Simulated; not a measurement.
# Mg2NCl (R-3m): the host for defect calculations, part 2 of 2

Aim: the runs on the perfect crystal Mg2NCl (R-3m) that a defect calculation needs first.

Plane-wave PAW DFT, PBEsol; relaxation of the defect-free supercell from its symmetric sites (the session's first sound run).

So far: The structure; Defect free supercell relaxed from its symmetric sites.

## Step 3: Defect free supercell relaxed from displaced atoms

This step: plane-wave PAW DFT, PBEsol; relaxation of the defect-free supercell from random displacements, a test of the host's stability.

pristine.rattled/input.yaml

```yaml
crystal:
  lattice:
    - [-4.9304930947, 8.5398645463, 0.0]
    - [-9.8609861894, 0.0, 0.0]
    - [-3.2869953965, 1.897747677, 11.8639023975]
  atoms:
    - { symbol: Mg, position: [0.2589334755, 0.2589334755, 0.33479936] }
    - { symbol: Mg, position: [0.0743998578, 0.0743998578, 0.16520064] }
    - { symbol: "N", position: [0.1666666667, 0.1666666667, 0.25] }
    - { symbol: Cl, position: [0.0, 0.0, 0.0] }
    - { symbol: Mg, position: [0.2589334755, 0.2589334755, 0.83479936] }
    - { symbol: Mg, position: [0.0743998578, 0.0743998578, 0.66520064] }
    - { symbol: "N", position: [0.1666666667, 0.1666666667, 0.75] }
    - { symbol: Cl, position: [0.0, 0.0, 0.5] }
    - { symbol: Mg, position: [0.2589334755, 0.5922668089, 0.33479936] }
    - { symbol: Mg, position: [0.0743998578, 0.4077331911, 0.16520064] }
    - { symbol: "N", position: [0.1666666667, 0.5, 0.25] }
    - { symbol: Cl, position: [0.0, 0.3333333333, 0.0] }
    - { symbol: Mg, position: [0.2589334755, 0.5922668089, 0.83479936] }
    - { symbol: Mg, position: [0.0743998578, 0.4077331911, 0.66520064] }
    - { symbol: "N", position: [0.1666666667, 0.5, 0.75] }
    - { symbol: Cl, position: [0.0, 0.3333333333, 0.5] }
    - { symbol: Mg, position: [0.2589334755, 0.9256001422, 0.33479936] }
    - { symbol: Mg, position: [0.0743998578, 0.7410665245, 0.16520064] }
    - { symbol: "N", position: [0.1666666667, 0.8333333333, 0.25] }
    - { symbol: Cl, position: [0.0, 0.6666666667, 0.0] }
    - { symbol: Mg, position: [0.2589334755, 0.9256001422, 0.83479936] }
    - { symbol: Mg, position: [0.0743998578, 0.7410665245, 0.66520064] }
    - { symbol: "N", position: [0.1666666667, 0.8333333333, 0.75] }
    - { symbol: Cl, position: [0.0, 0.6666666667, 0.5] }
    - { symbol: Mg, position: [0.5922668089, 0.2589334755, 0.33479936] }
    - { symbol: Mg, position: [0.4077331911, 0.0743998578, 0.16520064] }
    - { symbol: "N", position: [0.5, 0.1666666667, 0.25] }
    - { symbol: Cl, position: [0.3333333333, 0.0, 0.0] }
    - { symbol: Mg, position: [0.5922668089, 0.2589334755, 0.83479936] }
    - { symbol: Mg, position: [0.4077331911, 0.0743998578, 0.66520064] }
    - { symbol: "N", position: [0.5, 0.1666666667, 0.75] }
    - { symbol: Cl, position: [0.3333333333, 0.0, 0.5] }
    - { symbol: Mg, position: [0.5922668089, 0.5922668089, 0.33479936] }
    - { symbol: Mg, position: [0.4077331911, 0.4077331911, 0.16520064] }
    - { symbol: "N", position: [0.5, 0.5, 0.25] }
    - { symbol: Cl, position: [0.3333333333, 0.3333333333, 0.0] }
    - { symbol: Mg, position: [0.5922668089, 0.5922668089, 0.83479936] }
    - { symbol: Mg, position: [0.4077331911, 0.4077331911, 0.66520064] }
    - { symbol: "N", position: [0.5, 0.5, 0.75] }
    - { symbol: Cl, position: [0.3333333333, 0.3333333333, 0.5] }
    - { symbol: Mg, position: [0.5922668089, 0.9256001422, 0.33479936] }
    - { symbol: Mg, position: [0.4077331911, 0.7410665245, 0.16520064] }
    - { symbol: "N", position: [0.5, 0.8333333333, 0.25] }
    - { symbol: Cl, position: [0.3333333333, 0.6666666667, 0.0] }
    - { symbol: Mg, position: [0.5922668089, 0.9256001422, 0.83479936] }
    - { symbol: Mg, position: [0.4077331911, 0.7410665245, 0.66520064] }
    - { symbol: "N", position: [0.5, 0.8333333333, 0.75] }
    - { symbol: Cl, position: [0.3333333333, 0.6666666667, 0.5] }
    - { symbol: Mg, position: [0.9256001422, 0.2589334755, 0.33479936] }
    - { symbol: Mg, position: [0.7410665245, 0.0743998578, 0.16520064] }
    - { symbol: "N", position: [0.8333333333, 0.1666666667, 0.25] }
    - { symbol: Cl, position: [0.6666666667, 0.0, 0.0] }
    - { symbol: Mg, position: [0.9256001422, 0.2589334755, 0.83479936] }
    - { symbol: Mg, position: [0.7410665245, 0.0743998578, 0.66520064] }
    - { symbol: "N", position: [0.8333333333, 0.1666666667, 0.75] }
    - { symbol: Cl, position: [0.6666666667, 0.0, 0.5] }
    - { symbol: Mg, position: [0.9256001422, 0.5922668089, 0.33479936] }
    - { symbol: Mg, position: [0.7410665245, 0.4077331911, 0.16520064] }
    - { symbol: "N", position: [0.8333333333, 0.5, 0.25] }
    - { symbol: Cl, position: [0.6666666667, 0.3333333333, 0.0] }
    - { symbol: Mg, position: [0.9256001422, 0.5922668089, 0.83479936] }
    - { symbol: Mg, position: [0.7410665245, 0.4077331911, 0.66520064] }
    - { symbol: "N", position: [0.8333333333, 0.5, 0.75] }
    - { symbol: Cl, position: [0.6666666667, 0.3333333333, 0.5] }
    - { symbol: Mg, position: [0.9256001422, 0.9256001422, 0.33479936] }
    - { symbol: Mg, position: [0.7410665245, 0.7410665245, 0.16520064] }
    - { symbol: "N", position: [0.8333333333, 0.8333333333, 0.25] }
    - { symbol: Cl, position: [0.6666666667, 0.6666666667, 0.0] }
    - { symbol: Mg, position: [0.9256001422, 0.9256001422, 0.83479936] }
    - { symbol: Mg, position: [0.7410665245, 0.7410665245, 0.66520064] }
    - { symbol: "N", position: [0.8333333333, 0.8333333333, 0.75] }
    - { symbol: Cl, position: [0.6666666667, 0.6666666667, 0.5] }
basis:
  ecutwfc: 420
  xc_grid: 2
hamiltonian:
  xc: pbesol
kpoints:
  mp_grid: { grid: [1, 1, 1], shift: [0.25, 0.25, 0.25] }
scf:
  occupations: { method: fermi_dirac, width: 0.01 }
  max_iter: 80
output:
  forces: true
relax:
  f_tol: 0.01
  max_steps: 120
  random_displacement: { amplitude: 0.08, seed: 1588 }
checkpoint:
  write: "../pristine.rattled.run"
  compress: false
  write_wavefunctions: false
  write_every: 100000
```

Started as:

```sh
dft run input.yaml --threads 4 --pin off --max-ram 14131MiB --backend cpu --events-out ev --progress --plain --runs-dir out
```

Numbers of over 12 decimals in the logs are rounded to 6 here.

Log:

```text
[...]
Crystal: 72 atoms, lattice volume = 999.077 Å³
Basis set: ecut = 420 eV, 19563 PW (Γ), exchange–correlation on 144×144×180 points (8 copies of the dense FFT grid, shifted against one another)
Bands: 360, of which v1, the nominal top of the filled ones, is band 288 counted from 1 (287 counted from 0)
Symmetry: 1 space group operations
k-points: 1
[...]
SCF iter   1: F=—  HF=-94825.950324 eV  |F-HF|=—  |Δ(HF+E_count)|=         —  Δρ=6.06e-3  dr2=3.78e-1  ethr=1.77e-3  ⟨swp⟩=6.0  Hψ=1553  notcnv=0  defer=22
[...]
SCF iter   7: F=-94825.825044 eV  HF=-94825.825044 eV  |F-HF|=1.23e-7  |Δ(HF+E_count)|=   6.96e-6  Δρ=8.37e-6  dr2=6.29e-7  ethr=4.34e-10  ⟨swp⟩=3.0  Hψ=1086  notcnv=0
SCF 1 converged in 7 iterations: F = -94825.825044 eV  dr2 = 6.29e-7
[...]
relax step   1: F+E_penalty+E_count = -94825.82504437 eV  Δ(F+E_penalty+E_count) = +0.000e0 eV  max|allowed force component| = 1.420e0 eV/Å  Δτ_max = 0.0000 Å  (7 SCF iters, dr2 threshold 2.50e-6 eV, accepted)
[...]
relax step   2: F+E_penalty+E_count = -94827.05215750 eV  Δ(F+E_penalty+E_count) = -1.227e0 eV  max|allowed force component| = 7.836e-1 eV/Å  Δτ_max = 0.1576 Å  (6 SCF iters, dr2 threshold 1.00e-4 eV, accepted)
relax step   3: F+E_penalty+E_count = -94827.55248243 eV  Δ(F+E_penalty+E_count) = -5.003e-1 eV  max|allowed force component| = 2.675e-2 eV/Å  Δτ_max = 0.0898 Å  (5 SCF iters, dr2 threshold 3.84e-5 eV, accepted)
relax step   4: F+E_penalty+E_count = -94827.55249249 eV  Δ(F+E_penalty+E_count) = -1.006e-5 eV  max|allowed force component| = 2.654e-2 eV/Å  Δτ_max = 0.0000 Å  (4 SCF iters, accepted)
relax step   5: F+E_penalty+E_count = -94827.55376746 eV  Δ(F+E_penalty+E_count) = -1.275e-3 eV  max|allowed force component| = 1.179e-2 eV/Å  Δτ_max = 0.0045 Å  (6 SCF iters, accepted)
relax step   6: F+E_penalty+E_count = -94827.54920354 eV  Δ(F+E_penalty+E_count) = +4.564e-3 eV  max|allowed force component| = 3.536e-2 eV/Å  Δτ_max = 0.0104 Å  (6 SCF iters, rejected (line search))
SCF iter   1: F=—  HF=-94827.555516 eV  |F-HF|=—  |Δ(HF+E_count)|=         —  Δρ=7.35e-4  dr2=2.77e-3  ethr=4.14e-6  ⟨swp⟩=3.0  Hψ=566  notcnv=0  defer=67
[...]
SCF iter   5: F=-94827.554199 eV  HF=-94827.554199 eV  |F-HF|=1.41e-8  |Δ(HF+E_count)|=   7.93e-7  Δρ=2.45e-6  dr2=6.89e-8  ethr=1.74e-11  ⟨swp⟩=3.0  Hψ=1211  notcnv=0
SCF 7 converged in 5 iterations: F = -94827.554199 eV  dr2 = 6.89e-8
relax step   7: F+E_penalty+E_count = -94827.55419853 eV  Δ(F+E_penalty+E_count) = -4.311e-4 eV  max|allowed force component| = 5.946e-3 eV/Å  Δτ_max = 0.0045 Å  (5 SCF iters, accepted)
SCF converged after 5 iterations
Free energy (F): -94827.554199 eV
[...]
Internal energy: -94827.554199 eV  (E = F + TS)
E sigma→0 (E₀):  -94827.554199 eV
Fermi energy:    9.038786 eV
[...]
--- Forces (eV/Å), atoms counted from 1 ---
  atom   1  Mg     0.00229785     0.00041493     0.00141227
  atom   2  Mg    -0.00177581    -0.00404503     0.00044178
  atom   3  N     -0.00126490     0.00268022    -0.00245269
  atom   4  Cl     0.00153548     0.00530703    -0.00184593
  atom   5  Mg    -0.00113651    -0.00358357     0.00088748
  atom   6  Mg    -0.00236877    -0.00205256     0.00119173
  atom   7  N      0.00068853    -0.00186650    -0.00137854
  atom   8  Cl     0.00103814     0.00164537    -0.00007602
  atom   9  Mg     0.00074187     0.00118064     0.00104755
  atom  10  Mg    -0.00228760    -0.00161296    -0.00143507
  atom  11  N      0.00049995     0.00152542    -0.00197705
  atom  12  Cl     0.00100648     0.00142810    -0.00144601
  atom  13  Mg     0.00001598     0.00086693    -0.00124614
  atom  14  Mg    -0.00244750    -0.00112356    -0.00206067
  atom  15  N      0.00028059    -0.00048901     0.00028414
  atom  16  Cl     0.00100865     0.00192829     0.00070044
  atom  17  Mg     0.00100595     0.00345821     0.00304358
  atom  18  Mg    -0.00092105    -0.00397249     0.00083900
  atom  19  N      0.00151232    -0.00441296    -0.00289456
  atom  20  Cl     0.00144371     0.00444444     0.00085384
  atom  21  Mg    -0.00070614    -0.00262748     0.00299603
  atom  22  Mg    -0.00356001    -0.00099355    -0.00051940
  atom  23  N      0.00336941     0.00091637    -0.00292095
  atom  24  Cl     0.00109403    -0.00164758    -0.00046640
  atom  25  Mg     0.00146761     0.00407235    -0.00024069
  atom  26  Mg    -0.00092862    -0.00125280     0.00247600
  atom  27  N      0.00005731    -0.00016931     0.00004686
  atom  28  Cl     0.00208911     0.00451992    -0.00104153
  atom  29  Mg    -0.00180801    -0.00179791    -0.00179216
  atom  30  Mg     0.00039252     0.00435033    -0.00184338
  atom  31  N     -0.00094605     0.00129094     0.00335282
  atom  32  Cl     0.00304525     0.00116888     0.00407175
  atom  33  Mg     0.00031006     0.00049057    -0.00389241
  atom  34  Mg    -0.00045280    -0.00406863     0.00043629
  atom  35  N     -0.00243947     0.00371301    -0.00073737
  atom  36  Cl     0.00112566     0.00328187     0.00000658
  atom  37  Mg    -0.00054086    -0.00246241    -0.00027818
  atom  38  Mg    -0.00351526    -0.00054861    -0.00027006
  atom  39  N      0.00090448    -0.00058439    -0.00052833
  atom  40  Cl     0.00092162     0.00066224     0.00211651
  atom  41  Mg     0.00307103     0.00067789    -0.00157868
  atom  42  Mg    -0.00246279    -0.00255935     0.00045601
  atom  43  N     -0.00009059     0.00067543     0.00086418
  atom  44  Cl     0.00146023     0.00176879    -0.00273621
  atom  45  Mg     0.00390268    -0.00376488     0.00080837
  atom  46  Mg    -0.00360942    -0.00099186    -0.00038733
  atom  47  N      0.00091671    -0.00000400     0.00032443
  atom  48  Cl    -0.00010451    -0.00001991     0.00128370
  atom  49  Mg     0.00260308     0.00011548    -0.00243683
  atom  50  Mg    -0.00211164    -0.00179375     0.00245221
  atom  51  N     -0.00234096    -0.00071370    -0.00018163
  atom  52  Cl     0.00132376     0.00237868     0.00050854
  atom  53  Mg     0.00296849    -0.00102629     0.00117903
  atom  54  Mg    -0.00222364    -0.00114031    -0.00246021
  atom  55  N     -0.00018575    -0.00162349    -0.00193774
  atom  56  Cl     0.00245085    -0.00097815     0.00437494
  atom  57  Mg     0.00053358     0.00160677    -0.00089045
  atom  58  Mg    -0.00016752    -0.00533782     0.00167287
  atom  59  N      0.00043533    -0.00169086     0.00191507
  atom  60  Cl    -0.00070654     0.00517601    -0.00140851
  atom  61  Mg     0.00124111     0.00021180     0.00058348
  atom  62  Mg    -0.00453367    -0.00073555    -0.00146822
  atom  63  N      0.00208251    -0.00238114    -0.00126149
  atom  64  Cl     0.00089113    -0.00096142     0.00100617
  atom  65  Mg    -0.00043364     0.00594919    -0.00225313
  atom  66  Mg    -0.00182235    -0.00298198     0.00111574
  atom  67  N     -0.00275399    -0.00005156     0.00191477
  atom  68  Cl     0.00223044     0.00280286     0.00170347
  atom  69  Mg    -0.00046271     0.00115864    -0.00136590
  atom  70  Mg    -0.00237904    -0.00187434    -0.00182014
  atom  71  N     -0.00032692     0.00007048     0.00325067
  atom  72  Cl     0.00003390    -0.00174898     0.00196247
  max |Σ_I F_I| component: 2.47e-4 eV/Å
--- Relaxed structure (7 steps of the walk, 6 accepted, 0 SCFs on fresh bases) ---
  F+E_penalty+E_count = -94827.55419853 eV   max|allowed force component| = 5.946e-3 eV/Å
  atoms:
    - { symbol: Mg, position: [0.258697, 0.260049, 0.333668] }
    - { symbol: Mg, position: [0.073771, 0.075018, 0.164289] }
    - { symbol: N, position: [0.166169, 0.167557, 0.249009] }
    - { symbol: Cl, position: [-0.000975, 0.001280, -0.000958] }
    - { symbol: Mg, position: [0.258907, 0.259823, 0.833710] }
    - { symbol: Mg, position: [0.073927, 0.074894, 0.664262] }
    - { symbol: N, position: [0.166388, 0.167398, 0.748999] }
    - { symbol: Cl, position: [-0.000436, 0.000986, 0.499032] }
    - { symbol: Mg, position: [0.258657, 0.593363, 0.333711] }
    - { symbol: Mg, position: [0.073750, 0.408361, 0.164294] }
    - { symbol: N, position: [0.166190, 0.500896, 0.248993] }
    - { symbol: Cl, position: [-0.000887, 0.334554, -0.000969] }
    - { symbol: Mg, position: [0.258804, 0.593204, 0.833746] }
    - { symbol: Mg, position: [0.073921, 0.408232, 0.664294] }
    - { symbol: N, position: [0.166384, 0.500727, 0.748993] }
    - { symbol: Cl, position: [-0.000477, 0.334337, 0.499010] }
    - { symbol: Mg, position: [0.258649, 0.926736, 0.333672] }
    - { symbol: Mg, position: [0.073815, 0.741721, 0.164265] }
    - { symbol: N, position: [0.166227, 0.834199, 0.249044] }
    - { symbol: Cl, position: [-0.000912, 0.667954, -0.001080] }
    - { symbol: Mg, position: [0.258909, 0.926509, 0.833668] }
    - { symbol: Mg, position: [0.073943, 0.741554, 0.664254] }
    - { symbol: N, position: [0.166367, 0.834086, 0.749020] }
    - { symbol: Cl, position: [-0.000348, 0.667603, 0.499020] }
    - { symbol: Mg, position: [0.591961, 0.260050, 0.333671] }
    - { symbol: Mg, position: [0.407080, 0.075081, 0.164204] }
    - { symbol: N, position: [0.499549, 0.167572, 0.248908] }
    - { symbol: Cl, position: [0.332389, 0.001289, -0.001016] }
    - { symbol: Mg, position: [0.592179, 0.259811, 0.833745] }
    - { symbol: Mg, position: [0.407169, 0.074985, 0.664225] }
    - { symbol: N, position: [0.499718, 0.167413, 0.748906] }
    - { symbol: Cl, position: [0.332926, 0.001074, 0.498863] }
    - { symbol: Mg, position: [0.592000, 0.593348, 0.333744] }
    - { symbol: Mg, position: [0.407137, 0.408410, 0.164228] }
    - { symbol: N, position: [0.499531, 0.500874, 0.248988] }
    - { symbol: Cl, position: [0.332406, 0.334598, -0.001039] }
    - { symbol: Mg, position: [0.592215, 0.593187, 0.833716] }
    - { symbol: Mg, position: [0.407254, 0.408239, 0.664261] }
    - { symbol: N, position: [0.499709, 0.500719, 0.749019] }
    - { symbol: Cl, position: [0.332926, 0.334320, 0.498926] }
    - { symbol: Mg, position: [0.591992, 0.926751, 0.333663] }
    - { symbol: Mg, position: [0.407133, 0.741679, 0.164272] }
    - { symbol: N, position: [0.499549, 0.834226, 0.248942] }
    - { symbol: Cl, position: [0.332443, 0.667923, -0.000931] }
    - { symbol: Mg, position: [0.592236, 0.926576, 0.833630] }
    - { symbol: Mg, position: [0.407270, 0.741513, 0.664262] }
    - { symbol: N, position: [0.499724, 0.834088, 0.748930] }
    - { symbol: Cl, position: [0.332970, 0.667624, 0.498990] }
    - { symbol: Mg, position: [0.925321, 0.260021, 0.333763] }
    - { symbol: Mg, position: [0.740465, 0.075057, 0.164186] }
    - { symbol: N, position: [0.832876, 0.167525, 0.248986] }
    - { symbol: Cl, position: [0.665768, 0.001254, -0.001099] }
    - { symbol: Mg, position: [0.925536, 0.259886, 0.833734] }
    - { symbol: Mg, position: [0.740632, 0.074914, 0.664236] }
    - { symbol: N, position: [0.833051, 0.167379, 0.749036] }
    - { symbol: Cl, position: [0.666332, 0.001022, 0.498802] }
    - { symbol: Mg, position: [0.925307, 0.593381, 0.333706] }
    - { symbol: Mg, position: [0.740522, 0.408349, 0.164257] }
    - { symbol: N, position: [0.832893, 0.500876, 0.248969] }
    - { symbol: Cl, position: [0.665690, 0.334577, -0.000987] }
    - { symbol: Mg, position: [0.925494, 0.593247, 0.833710] }
    - { symbol: Mg, position: [0.740598, 0.408166, 0.664307] }
    - { symbol: N, position: [0.833065, 0.500728, 0.749014] }
    - { symbol: Cl, position: [0.666285, 0.334302, 0.498974] }
    - { symbol: Mg, position: [0.925205, 0.926718, 0.333731] }
    - { symbol: Mg, position: [0.740455, 0.741689, 0.164238] }
    - { symbol: N, position: [0.832884, 0.834197, 0.248924] }
    - { symbol: Cl, position: [0.665804, 0.667950, -0.001106] }
    - { symbol: Mg, position: [0.925479, 0.926533, 0.833732] }
    - { symbol: Mg, position: [0.740621, 0.741537, 0.664239] }
    - { symbol: N, position: [0.833057, 0.834090, 0.748910] }
    - { symbol: Cl, position: [0.666326, 0.667625, 0.498933] }
```

It took 98 s on 4 threads of Arm Neoverse V1, shared host; peak memory 2 GiB.

Relaxation path:

| step | energy less that of the first step (eV) | largest force component (eV/Å) |
| --- | --- | --- |
| 1 | 0.0000 | 1.4203 |
| 2 | -1.2271 | 0.7836 |
| 3 | -1.7274 | 0.0268 |
| 4 | -1.7274 | 0.0265 |
| 5 | -1.7287 | 0.0118 |
| 6 | -1.7242 | 0.0354 |
| 7 | -1.7292 | 0.0059 |

Relaxation step 6 was tried and not accepted.

The relaxation ends 24 meV an atom lower than the displaced start, with a largest force component of 0.0059 eV/Å.

## Step 4: Outcome

```json
{"supercell relaxed in its symmetry less the displaced and relaxed one": "0.000 eV"}
```

The energy fell by 1.729 eV from the randomly displaced start; the atoms end within 0.005 Å of the sites as typed, once the mean shift is taken out. The displaced cell ends within 0.01 eV of the symmetric one relaxed in its symmetry, so no lower structure shows in this supercell. All at zero temperature.

[Logs are printed without paths, hosts, clocks, repeated set-up lines and the standing remarks that a program may print on its own settings, such as how far it seeks lower states.]

[Hosts, paths, dates, database ids (printed as entryN), source tags and the programs' standing remarks are cut or masked in the printed files.]

[Runs of the host that timed out are not shown.]

[For some hosts the program warned that the k-mesh of the response run may be too coarse for force constants and the static dielectric constant; such warnings are not always shown.]

[The program warned that the k-mesh of a response run behind this text may be too coarse: force constants, and the static dielectric constant and all else formed from them, are not shown converged.]
